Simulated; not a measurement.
# AsN (model structure): convergence and level of theory in optics, part 2 of 2

Aim: to see which settings the spectrum of AsN (model structure) depends on, and what each costs. The cell was made here by substitution or stacking, whether or not such a phase is known.

DFT, PBE, plane-wave PAW, default files, scalar-relativistic, independent-particle optical response without local fields.

So far. Step 4 (Functional PBEsol): The static polarisability goes from 4.53 to 4.65 Å, the least direct gap stays at 1.46 eV, the onset stays at 1.46 eV and the strongest peak goes from 9.02 to 8.97 eV, at about the same cost.

**7. Coarser mesh, 4×6×1**

A change of the response mesh tests the sum over the zone.

The input, input.yaml:

```yaml
crystal:
  lattice:
    - [3.9585859748, 0.0, 0.0]
    - [0.0, 2.9549203587, 0.0]
    - [0.0, 0.0, 17.32]
  atoms:
    - { symbol: As, position: [0.7127973704, 0.5, 0.5668588936] }
    - { symbol: As, position: [0.4145452346, 0.5, 0.4331411064] }
    - { symbol: "N", position: [0.0091826779, 0.0, 0.5395346635] }
    - { symbol: "N", position: [0.1181599271, 0.0, 0.4604653365] }
kpoints:
  mp_grid: { grid: [7, 9, 1] }
scf:
  occupations: { method: fixed }
hamiltonian:
  xc: pbe
  pseudopotentials: { kind: paw }
output:
  optics:
    e_range: [0, 20]
    de: 0.05
    sigma: 0.1
    nscf_kmesh: { grid: [4, 6, 1] }
    bands: { spectra_wanted_up_to: 20 }
```

Launch:

```bash
> dft run input.yaml --threads 4 --pin off --max-ram 8192MiB --backend cpu --events-out ev --progress --plain --runs-dir out
```

Numbers of over 12 decimals in the logs are rounded to 6 here.

Log:

```text
[...]
Crystal: 4 atoms, lattice volume = 202.597 Å³
Basis set: ecut = 420 eV, 3929 PW (Γ)
Bands: 24, of which v1, the nominal top of the filled ones, is band 20 counted from 1 (19 counted from 0)
[...]
k-points: 20 of 63
[...]
SCF 1 converged in 10 iterations: F = -10477.675557 eV  dr2 = 4.91e-13
[...]
SCF converged after 10 iterations
Free energy (F): -10477.675557 eV
[...]
Fermi energy:    -0.750839 eV
[...]
(head of the table of spectra)
# eps_inf(xx yy zz) = 4.288731 4.157707 2.889993
# eps_inf_bands = all
# eps_inf_summed_bands(xx yy zz) = 4.270417 4.140064 2.872610
# eps_inf_completed(xx yy zz) = 4.288731 4.157707 2.889993
# k_sum = mesh_cells
# eps2_relative_error = 0.0029
# eps_inf_relative_error = 0.0039
# f_sum_n_eff(xx yy zz) = 17.657443 17.809910 18.007122 of n_electrons = 40.000000
# f_sum_n_eff_momentum_only(xx yy zz) = 18.554440 18.705241 18.728577
# n_bands = 87
# n_bands_set_by = photon_energy
# valid_up_to_ev = 27.595635
# evaluated_top_ev = 66.650000
# all_electron_strengths = true
# band_completion = completed
# lanczos_steps = 6
# wanted_up_to_ev = 20.000000
# change_inside_cells = 0.0010 (estimated)
```

Run time: 14 s. Hardware: 4 threads of Intel Xeon Platinum 8488C (Sapphire Rapids), shared host; peak memory 0.97 GiB; 51 s of CPU time.

Numbers from this step:

```
static polarisability along x                         : 4.533 Å
onset (0.5 % absorbance, or the direct gap if higher) : 1.462 eV
strongest absorbance peak                             : 9.024 eV
peak absorbance                                       : 16.74 %
least direct gap on the mesh                          : 1.462 eV
bands summed                                          : 87
spectra valid up to                                   : 27.60 eV
program's estimate of the k-sum error in Im epsilon   : 0.29 %
electrons in the f-sum                                : 17.66
```

The absorbance of the free sheet, E ∥ x has structure finer than the step of the table below, so its rows give means over 0.5 eV, whole bins alone (the curve runs from 0 to 20 eV). Peaks (eV: height): base run 1.60: 6.28, 4.05: 9.80, 5.85: 11.7, 7.50: 15.0, 9.00: 16.7, 10.90: 10.1, 12.65: 8.35; coarser mesh, 4×6×1 1.60: 6.23, 4.05: 9.78, 5.85: 11.7, 7.50: 14.9, 9.00: 16.6, 10.90: 10.1, 12.65: 8.35.

The runs together, line E ∥ x. Table of absorbance of the free sheet, E ∥ x by photon energy; means over each step:

| photon energy (eV) | base run (%) | coarser mesh, 4×6×1 (%) |
| --- | --- | --- |
| 1.0 | 5.1e-4 | 5.4e-4 |
| 1.5 | 3.68 | 3.68 |
| 2.0 | 5.65 | 5.64 |
| 2.5 | 5.07 | 5.07 |
| 3.0 | 4.02 | 4.03 |
| 3.5 | 5.88 | 5.87 |
| 4.0 | 8.74 | 8.74 |
| 4.5 | 9.03 | 9.04 |
| 5.0 | 7.75 | 7.74 |
| 5.5 | 9.10 | 9.09 |
| 6.0 | 10.0 | 10.0 |
| 6.5 | 8.56 | 8.55 |
| 7.0 | 9.12 | 9.12 |
| 7.5 | 12.6 | 12.6 |
| 8.0 | 9.95 | 9.95 |
| 8.5 | 10.4 | 10.4 |
| 9.0 | 14.4 | 14.4 |
| 9.5 | 8.74 | 8.73 |
| 10.0 | 6.14 | 6.16 |
| 10.5 | 6.81 | 6.81 |
| 11.0 | 8.47 | 8.47 |
| 11.5 | 5.46 | 5.46 |
| 12.0 | 5.89 | 5.89 |
| 12.5 | 6.60 | 6.60 |
| 13.0 | 7.71 | 7.71 |
| 13.5 | 6.34 | 6.34 |
| 14.0 | 5.73 | 5.72 |
| 14.5 | 4.88 | 4.88 |
| 15.0 | 4.92 | 4.92 |
| 15.5 | 4.27 | 4.27 |
| 16.0 | 4.08 | 4.08 |
| 16.5 | 3.18 | 3.18 |
| 17.0 | 3.73 | 3.73 |
| 17.5 | 3.14 | 3.14 |
| 18.0 | 2.77 | 2.77 |
| 18.5 | 2.05 | 2.05 |
| 19.0 | 2.10 | 2.10 |
| 19.5 | 2.06 | 2.06 |

The static polarisability stays at 4.53 Å, the least direct gap stays at 1.46 eV, the onset stays at 1.46 eV and the strongest peak stays at 9.02 eV, in 31 % of the base run's time.

**8. Spin-orbit coupling**

Does spin-orbit coupling matter here? It needs spinor wave functions, so it costs several times more.

This step: DFT, PBE, plane-wave PAW, default files, with spin-orbit coupling, independent-particle optical response without local fields.

Edit input.yaml of step 7 so:

```diff
@@ -16,3 +16,6 @@
   xc: pbe
-  pseudopotentials: { kind: paw }
+  pseudopotentials: { kind: paw_fr }
+magnetization:
+  noncollinear: true
+  spin_orbit: true
 output:
@@ -22,3 +25,3 @@
     sigma: 0.1
-    nscf_kmesh: { grid: [4, 6, 1] }
+    nscf_kmesh: { grid: [12, 16, 1] }
     bands: { spectra_wanted_up_to: 20 }
```

Log:

```text
[...]
Crystal: 4 atoms, lattice volume = 202.597 Å³
Basis set: ecut = 420 eV, 3929 PW (Γ)
Bands: 48, of which v1, the nominal top of the filled ones, is band 40 counted from 1 (39 counted from 0)
[...]
k-points: 20 of 63
[...]
SCF 1 converged in 11 iterations: F = -10477.928366 eV  dr2 = 2.33e-12
[...]
SCF converged after 11 iterations
Magnetization: |M| = 0.0000 μB,  M = (+0.0000, +0.0000, +0.0000) μB
[...]
Free energy (F): -10477.928366 eV
[...]
Fermi energy:    -0.751226 eV
[...]
(head of the table of spectra)
# eps_inf(xx yy zz) = 4.298362 4.162278 2.889658
# eps_inf_bands = all
# eps_inf_summed_bands(xx yy zz) = 4.279835 4.144423 2.872170
# eps_inf_completed(xx yy zz) = 4.298362 4.162278 2.889658
# k_sum = mesh_cells
# eps2_relative_error = 0.0015
# eps_inf_relative_error = 0.0038
# f_sum_n_eff(xx yy zz) = 17.574297 17.731280 17.943479 of n_electrons = 40.000000
# f_sum_n_eff_momentum_only(xx yy zz) = 18.513170 18.675493 18.693446
# n_bands = 172
# n_bands_set_by = photon_energy
# valid_up_to_ev = 27.085323
# evaluated_top_ev = 67.000000
# all_electron_strengths = true
# band_completion = completed
# lanczos_steps = 6
# wanted_up_to_ev = 20.000000
# change_inside_cells = 0.0004 (estimated)
```

It took 7.6 min on 4 threads; peak memory 3.9 GiB.

Read-outs, printed or worked out from the files:

```
static polarisability along x                         : 4.546 Å
onset (0.5 % absorbance, or the direct gap if higher) : 1.456 eV
strongest absorbance peak                             : 9.025 eV
peak absorbance                                       : 16.73 %
least direct gap on the mesh                          : 1.456 eV
bands summed                                          : 172
spectra valid up to                                   : 27.09 eV
program's estimate of the k-sum error in Im epsilon   : 0.15 %
electrons in the f-sum                                : 17.57
```

The absorbance of the free sheet, E ∥ x has structure finer than the step of the table below, so its rows give means over 1 eV, whole bins alone (the curve runs from 0 to 20 eV). Peaks (eV: height): base run 1.6: 6.28, 4.0: 9.80, 5.8: 11.7, 7.5: 15.0, 9.0: 16.7, 10.9: 10.1, 12.7: 8.35; spin-orbit coupling 1.6: 6.28, 4.0: 9.77, 5.8: 11.7, 7.5: 14.4, 9.0: 16.6, 10.9: 10.1, 12.7: 8.34.

The runs together, line E ∥ x. Table of absorbance of the free sheet, E ∥ x by photon energy; means over each step:

| photon energy (eV) | base run (%) | spin-orbit coupling (%) |
| --- | --- | --- |
| 1 | 0.358 | 0.382 |
| 2 | 5.62 | 5.62 |
| 3 | 4.42 | 4.41 |
| 4 | 8.34 | 8.34 |
| 5 | 8.22 | 8.19 |
| 6 | 9.58 | 9.57 |
| 7 | 9.80 | 9.77 |
| 8 | 10.8 | 10.8 |
| 9 | 12.3 | 12.3 |
| 10 | 6.53 | 6.54 |
| 11 | 7.40 | 7.40 |
| 12 | 5.69 | 5.69 |
| 13 | 7.52 | 7.53 |
| 14 | 5.58 | 5.58 |
| 15 | 4.68 | 4.68 |
| 16 | 3.97 | 3.98 |
| 17 | 3.45 | 3.45 |
| 18 | 2.65 | 2.65 |
| 19 | 2.07 | 2.07 |

The static polarisability goes from 4.53 to 4.55 Å, the least direct gap stays at 1.46 eV, the onset stays at 1.46 eV and the strongest peak stays at 9.02 eV, at 10 times the base run's time.

**9. Runs side by side**

Missteps, static runs and runs along another axis are left out of this table.

Times are for 4 threads of Intel Xeon Platinum 8488C (Sapphire Rapids), shared host. The runs compared:

| no. | run | strongest absorbance peak (eV) | static polarisability along x (Å) | onset (0.5 % absorbance, or the direct gap if higher) (eV) | time | memory (GiB) |
| --- | --- | --- | --- | --- | --- | --- |
| 1 | spectrum | 9.025 | 4.535 | 1.462 | 45 s | 1.5 |
| 2 | functional PBEsol | 8.969 | 4.647 | 1.464 | 48 s | 1.5 |
| 3 | biaxial strain, x +4.0 %, y +4.0 % | 6.477 | 4.620 | 1.455 | 55 s | 1.6 |
| 4 | coarser mesh, 4×6×1 | 9.024 | 4.533 | 1.462 | 14 s | 0.97 |
| 5 | spin-orbit coupling | 9.025 | 4.546 | 1.456 | 7.6 min | 3.9 |

**10. Summary of results**

* static polarisability along x: 4.53 Å
* onset (0.5 % absorbance, or the direct gap if higher): 1.46 eV
* strongest absorbance peak: 9.02 eV
* peak absorbance: 16.8 %

In words: The static polarisability, missteps apart, moves most in “functional PBEsol” (+2 %) and “biaxial strain, x +4.0 %, y +4.0 %” (+2 %). It changes by under 1 % in “spin-orbit coupling” and “coarser mesh, 4×6×1”. Lines 0.1 eV wide carry a tail of absorption under the direct gap, past the threshold already at 1.36 eV. Excitons and phonon-assisted transitions are missing, and so are local fields; PBE gaps are as a rule too small, which pulls the onset down and the polarisability up. In the base run ε includes the program's bounded estimate of what the bands above those summed add. In the base run the cell is 17.3 Å high, and the in-plane polarisability is (ε − 1) times that height over 4π; a run in another cell uses its own height.

[Logs are printed without paths, hosts, clocks, repeated set-up lines and the standing remarks that a program may print on its own settings, such as how far it seeks lower states.]

[Hosts, paths, dates, database ids (printed as entryN), source tags and the programs' standing remarks are cut or masked in the printed files.]
